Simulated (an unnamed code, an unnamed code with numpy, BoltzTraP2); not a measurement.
# Ca2Sn: band edges, effective masses and transport, part 2 of 2

Aim: where do the bands of Ca2Sn have their extrema, how heavy are electrons and holes, and what Seebeck coefficient follows?

unnamed code; DFT PBEsol, scalar-relativistic, plane waves, PAW.

So far. Step 5 (Bands over the whole zone): On this path the gap is indirect, 0.61 eV, with the valence top between K and Γ and the conduction bottom at X. The least direct gap is 0.66 eV. Step 8 (Curvature at the band edges): The refined gap is 0.612 eV, within a few meV of the value on the ground-state mesh.

## Step 9: Transport from the interpolated bands

The bands are interpolated by star functions and summed on a fine mesh. With rigid bands and one relaxation time τ, the Seebeck coefficient is free of τ and the conductivities scale with it.

This step: DFT PBEsol, scalar-relativistic, plane waves, PAW (unnamed code with numpy post-processing).

Numbers from this step:

```
hole density-of-states mass at 300 K     : 26.2 m_e, all valleys
electron density-of-states mass at 300 K : 0.87 m_e, all valleys; rough where light
gap used                                 : 0.612 eV
```

Rigid bands, constant relaxation time; rows that the mesh does not resolve are left out; x, y and z agree. Transport, by row, the first 40 of 48 rows:

```tsv
T (K)	doping (cm^-3, + holes)	mu - E_VBM (eV)	S x (uV/K)	sigma/tau x (1/(Ω m s))	kappa_e/tau x (W/(m K s))	S² sigma/tau x (W/(m K² s))	R_H, B along z (cm³/C)	Lorenz number (1e-8 V²/K²)	conductivity mass (m_e)	minority/majority carriers	mean S with tau ~ 1/DOS (uV/K)
300	-1.00e21	0.9222	-35.7	4.04e19	2.89e14	5.15e10	-0.00598	2.38	0.698	1.10e-15	-11.2
300	-3.00e20	0.7709	-65.9	1.49e19	1.03e14	6.48e10	-0.02	2.29	0.566	1.30e-12	-28.5
300	-1.00e20	0.6893	-115	5.66e18	3.59e13	7.48e10	-0.061	2.11	0.498	8.80e-11	-69
300	-3.00e19	0.634	-194	1.82e18	1.07e13	6.84e10	-0.205	1.96	0.465	2.50e-9	-142.5
300	-1.00e19	0.5977	-279.9	6.22e17	3.52e12	4.87e10	-0.616	1.89	0.453	3.00e-8	-225.7
300	-3.00e18	0.5638	-380.3	1.88e17	1.05e12	2.72e10	-2.05	1.86	0.449	3.80e-7	-325.1
300	-1.00e18	0.5345	-474	6.30e16	3.50e11	1.41e10	-6.16	1.85	0.448	3.50e-6	-418.5
300	-1.00e17	0.4746	-671.8	6.31e15	3.56e10	2.85e9	-61.6	1.88	0.447	3.60e-4	-616.3
300	1.00e17	0.2694	1055	1.05e15	7.74e9	1.17e9	28.9	2.45	2.68	3.60e-4	650.5
300	1.00e18	0.2099	861.7	1.05e16	3.83e10	7.80e9	2.98	1.21	2.68	3.60e-6	867.2
300	3.00e18	0.1815	767.1	3.15e16	1.14e11	1.86e10	0.993	1.2	2.68	4.00e-7	777
300	1.00e19	0.1503	663.3	1.05e17	3.79e11	4.62e10	0.298	1.2	2.68	3.60e-8	673.8
300	3.00e19	0.1218	568.6	3.15e17	1.14e12	1.02e11	0.0993	1.2	2.68	4.00e-9	579.2
300	1.00e20	0.0904	464.8	1.05e18	3.80e12	2.27e11	0.0298	1.21	2.68	3.50e-10	475.4
300	3.00e20	0.0612	369.9	3.15e18	1.15e13	4.31e11	0.0099	1.21	2.68	3.80e-11	380.8
300	1.00e21	0.0273	265.2	1.05e19	3.90e13	7.37e11	0.00294	1.24	2.69	3.10e-12	277.3
600	-1.00e21	0.9105	-69.6	3.92e19	5.22e14	1.89e11	-0.00608	2.22	0.72	1.40e-7	-24.2
600	-3.00e20	0.7515	-124	1.41e19	1.78e14	2.17e11	-0.0203	2.1	0.599	1.00e-5	-67.1
600	-1.00e20	0.6566	-194.4	5.16e18	6.13e13	1.95e11	-0.0614	1.98	0.547	1.90e-4	-132.5
600	-3.00e19	0.5789	-286.4	1.62e18	1.94e13	1.33e11	-0.205	2	0.524	0.0029	-223.2
600	-1.00e19	0.5187	-369.8	5.62e17	9.38e12	7.69e10	-0.595	2.78	0.515	0.027	-311.6
600	-3.00e18	0.4654	-413.3	2.14e17	1.06e13	3.66e10	-1.52	8.26	-	0.21	-395.6
600	-1.00e18	0.4392	-380.1	1.38e17	1.44e13	1.99e10	-2.21	17.4	-	0.56	-436.7
600	-1.00e17	0.4258	-330.4	1.13e17	1.69e13	1.24e10	-2.53	24.9	-	0.94	-456.9
600	1.00e17	0.4227	-315.1	1.09e17	1.75e13	1.08e10	-2.58	26.9	-	0.94	-461.4
600	1.00e18	0.4094	-226.3	9.30e16	2.01e13	4.76e9	-2.69	36.1	-	0.56	-480.1
600	3.00e18	0.3835	35	7.95e16	2.32e13	97100000	-2.12	48.7	-	0.21	-509.1
600	1.00e19	0.3318	506	1.15e17	1.64e13	2.94e10	-0.155	23.9	2.53	0.028	-470
600	3.00e19	0.2762	579.2	2.94e17	7.92e12	9.87e10	0.0922	4.48	2.88	0.0033	-18.1
600	1.00e20	0.2138	498.8	9.61e17	7.76e12	2.39e11	0.0348	1.35	2.93	3.00e-4	434.5
600	3.00e20	0.1561	405.9	2.87e18	1.84e13	4.73e11	0.0118	1.06	2.94	3.20e-5	435.1
600	1.00e21	0.0908	301.4	9.52e18	6.02e13	8.65e11	0.0036	1.05	2.96	2.70e-6	343.1
900	-1.00e21	0.89	-99.8	3.71e19	6.81e14	3.70e11	-0.00624	2.04	0.759	9.10e-5	-40.8
900	-3.00e20	0.7186	-169.2	1.31e19	2.38e14	3.76e11	-0.0206	2.01	0.645	0.0028	-103
900	-1.00e20	0.6077	-240.7	4.85e18	1.13e14	2.81e11	-0.0595	2.58	-	0.033	-177.5
900	-3.00e19	0.5243	-276.9	2.01e18	1.17e14	1.54e11	-0.141	6.45	-	0.25	-251.2
900	-1.00e19	0.4885	-253.6	1.40e18	1.46e14	8.98e10	-0.19	11.6	-	0.62	-284.5
900	-3.00e18	0.4751	-231	1.24e18	1.60e14	6.59e10	-0.206	14.4	-	0.86	-296.6
900	-1.00e18	0.4712	-222.8	1.20e18	1.65e14	5.93e10	-0.21	15.3	-	0.95	-300
900	-1.00e17	0.4695	-218.8	1.18e18	1.67e14	5.64e10	-0.211	15.7	-	1	-301.5
```

Mean of the diagonal. The Seebeck coefficient by p-type doping:

```tsv
p-type doping (cm^-3)	300 K (μV/K)	600 K (μV/K)	900 K (μV/K)
1.0e17	1055	-315	-218
1.0e18	862	-226	-214
3.0e18	767	35	-204
1.0e19	663	506	-163
3.0e19	569	579	-10.1
1.0e20	465	499	330
3.0e20	370	406	398
1.0e21	265	301	318
```

Table of density of states by energy, zero at the valence-band maximum; read off at these points:

energy (eV), density of states (states/eV/cell) and a bar:
```
    -1.50        2.7 ######
    -1.40        1.7 ####
    -1.30        0.6 #
    -1.20        1.3 ###
    -1.10        1.3 ###
    -1.00        1.4 ###
    -0.90        1.5 ###
    -0.80        1.6 ####
    -0.70        1.6 ####
    -0.60        1.7 ####
    -0.50        1.9 ####
    -0.40        2.0 #####
    -0.30        3.2 #######
    -0.20        8.0 ##################
    -0.10       12.0 ###########################
    -0.06       13.4 ##############################
     0.00        7.2 ################
     0.10        0.0 
     0.20        0.0 
     0.30        0.0 
     0.40        0.0 
     0.50        0.0 
     0.60        0.0 
     0.70        0.2 
     0.80        0.4 #
     0.90        0.6 #
     1.00        0.8 ##
     1.10        1.0 ##
     1.20        1.6 ###
     1.30        2.2 #####
     1.40        1.7 ####
     1.50        1.7 ####
     1.60        1.6 ####
     1.70        1.8 ####
     1.80        2.0 #####
     1.90        3.0 #######
     1.92        3.8 #########
     2.00        3.4 ########
     2.10        2.9 ######
```

The hot, lightly doped rows show conduction by both carriers. Its onset is set by the gap, which a semilocal level does not get right.

Settings: bands on 14×14×14 points, 692 star functions (5 a point), sums on 90×90×90; no shift of the gap.

The thermal density-of-states mass of electrons, 0.87 mₑ, agrees with 0.79 mₑ from the curvature and the valley count.

## Step 10: The same bands in BoltzTraP2

A public code on the same bands checks the own sums.

This step: DFT PBEsol, scalar-relativistic, plane waves, PAW; rigid bands, constant relaxation time (BoltzTraP2 26.3.1).

Command:

```bash
$ btp2 -vv -n 2 interpolate -m 10 -e -0.1 -E 0.1 boltztrap.boltztrap
$ btp2 -vv -n 2 integrate interpolation.bt2 200:900:200
```

Run time: 4.5 s. Hardware: 2 threads of Arm Neoverse V2, shared host; peak memory 0.46 GiB; 5.1 s of CPU time.

Resolved: 1.6 or more steps of the interpolation mesh to the thermal or Fermi wavevector, and some 400 points in the thermal shell; interpolated between the rows of .condtens and .halltens to the stated doping; x, y and z agree. Transport, by row, the first 40 of 48 rows:

```tsv
T (K)	doping (cm^-3, + holes)	mu - E_VBM (eV)	S x (uV/K)	sigma/tau x (1/(Ω m s))	kappa_e/tau x (W/(m K s))	R_H xyz, B along z (cm³/C)	resolved by the mesh
200	-1.00e21	0.9238	-25	4.04e19	1.94e14	-0.00597	yes
200	-3.00e20	0.7744	-42.9	1.50e19	7.24e13	-0.02	yes
200	-1.00e20	0.6954	-80.8	5.82e18	2.59e13	-0.0608	no
200	-3.00e19	0.6457	-147.5	1.92e18	7.66e12	-0.202	no
200	-1.00e19	0.6171	-228.8	6.57e17	2.50e12	-0.609	no
200	-1.00e18	0.5725	-420.4	6.63e16	2.44e11	-6.16	no
200	1.00e18	0.1336	834.8	1.05e16	2.88e10	3.16	yes
200	1.00e19	0.0939	636.5	1.05e17	2.90e11	0.316	yes
200	3.00e19	0.0748	541.8	3.15e17	8.72e11	0.105	yes
200	1.00e20	0.0538	438	1.05e18	2.92e12	0.0315	yes
200	3.00e20	0.034	343.3	3.16e18	8.83e12	0.0105	yes
200	1.00e21	0.0103	239.1	1.06e19	3.03e13	0.00308	yes
400	-1.00e21	0.9188	-46.8	3.99e19	3.75e14	-0.00602	yes
400	-3.00e20	0.7659	-87.1	1.47e19	1.31e14	-0.02	yes
400	-1.00e20	0.6809	-145.1	5.51e18	4.51e13	-0.0609	yes
400	-3.00e19	0.6191	-231.2	1.76e18	1.35e13	-0.204	yes
400	-1.00e19	0.5749	-320.2	5.96e17	4.46e12	-0.612	yes
400	-1.00e18	0.4926	-514.8	6.04e16	4.83e11	-6.1	yes
400	1.00e18	0.2892	846.1	1.04e16	2.84e11	2.38	yes
400	1.00e19	0.2099	679.2	1.02e17	4.77e11	0.308	yes
400	3.00e19	0.172	584.8	3.05e17	1.37e12	0.103	yes
400	1.00e20	0.1302	481	1.02e18	4.54e12	0.0308	yes
400	3.00e20	0.0915	386	3.04e18	1.37e13	0.0103	yes
400	1.00e21	0.047	281.2	1.01e19	4.64e13	0.00308	yes
600	-1.00e21	0.9102	-69.2	3.91e19	5.23e14	-0.00609	yes
600	-3.00e20	0.7514	-124.2	1.42e19	1.77e14	-0.0202	yes
600	-1.00e20	0.6567	-194.6	5.17e18	6.13e13	-0.0612	yes
600	-3.00e19	0.5792	-286.7	1.62e18	1.94e13	-0.204	yes
600	-1.00e19	0.519	-370.1	5.64e17	9.37e12	-0.592	yes
600	-1.00e18	0.4394	-381.4	1.38e17	1.43e13	-2.21	yes
600	1.00e18	0.409	-221.6	9.26e16	2.02e13	-2.68	yes
600	1.00e19	0.3319	503.9	1.15e17	1.64e13	-0.145	yes
600	3.00e19	0.2763	579.2	2.93e17	7.92e12	0.0925	yes
600	1.00e20	0.2139	498.9	9.58e17	7.77e12	0.0349	yes
600	3.00e20	0.1562	406.1	2.86e18	1.84e13	0.0119	yes
600	1.00e21	0.0908	301.6	9.49e18	6.02e13	0.00362	yes
800	-1.00e21	0.8975	-90	3.78e19	6.37e14	-0.00619	yes
800	-3.00e20	0.7308	-155.7	1.35e19	2.16e14	-0.0205	yes
800	-1.00e20	0.6246	-230.9	4.89e18	8.35e13	-0.061	yes
800	-3.00e19	0.5365	-301.1	1.69e18	5.54e13	-0.179	yes
```

Where its mesh resolves the carriers it lies within 5 µV/K of the own sums, in the mean over directions.

## Step 11: Outcome

* gap: 0.612 eV, indirect
* valence-band maximum: k = (0, 0.23, -0.36)
* conduction-band minimum: X
* electron masses (mₑ): 0.319, 0.319, 0.533
* electron valleys: 3
* hole valleys: 24
* hole masses along [100], from the top branch down (mₑ): 
* hole masses along [111], from the top branch down (mₑ): 1.05
* Seebeck coefficient at 300 K, n-type 1e19 cm⁻³ (x, y, z): -280, -280, -280 µV/K
* Seebeck coefficient at 300 K, p-type 1e19 cm⁻³ (x, y, z): 663, 663, 663 µV/K

**Reading.** Ca2Sn has an indirect gap of 0.61 eV at this level, from k = (0, 0.23, -0.36) to X, with conductivity masses of 0.37 mₑ (from the curvature) for electrons and 2.7 mₑ (thermal average) for holes. The conduction valley is anisotropic: its heaviest mass is 1.7 times its lightest. At 1e20 cm⁻³ and 300 K the power factor over τ is larger for holes, by a factor of 3.0; equal relaxation times are assumed, which favours heavy bands. At low doping and high temperature, carriers excited across this gap cut the Seebeck coefficient and raise the Lorenz number. BoltzTraP2 and the finer own interpolation differ by 0 µV/K in the median over 12 shared points, 5 at most. Between 1e17 and 1e18 cm⁻³ the Seebeck coefficient of holes falls by 193 µV/K, the (k/e) ln 10 = 198 µV/K a decade of a non-degenerate gas. At 300 K and 1e18 cm⁻³ the holes give a Lorenz number of 1.21e-8 V²/K², against 1.86e-8 for one parabolic band: bands that are flat along one direction or narrow against kT pull it down (1.49e-8 in two dimensions). Semilocal functionals usually give gaps that are too small, and light masses that are too light along with them. Spin–orbit coupling is left out, which can shift and split bands of the heavier elements.

[Launcher and loader lines and one remark on files are left out of these logs.]

[Logs are printed without paths, hosts, clocks, repeated set-up lines and the standing remarks that a program may print on its own settings, such as how far it seeks lower states.]

[Hosts, paths, dates, database ids (printed as entryN), source tags and the programs' standing remarks are cut or masked in the printed files.]
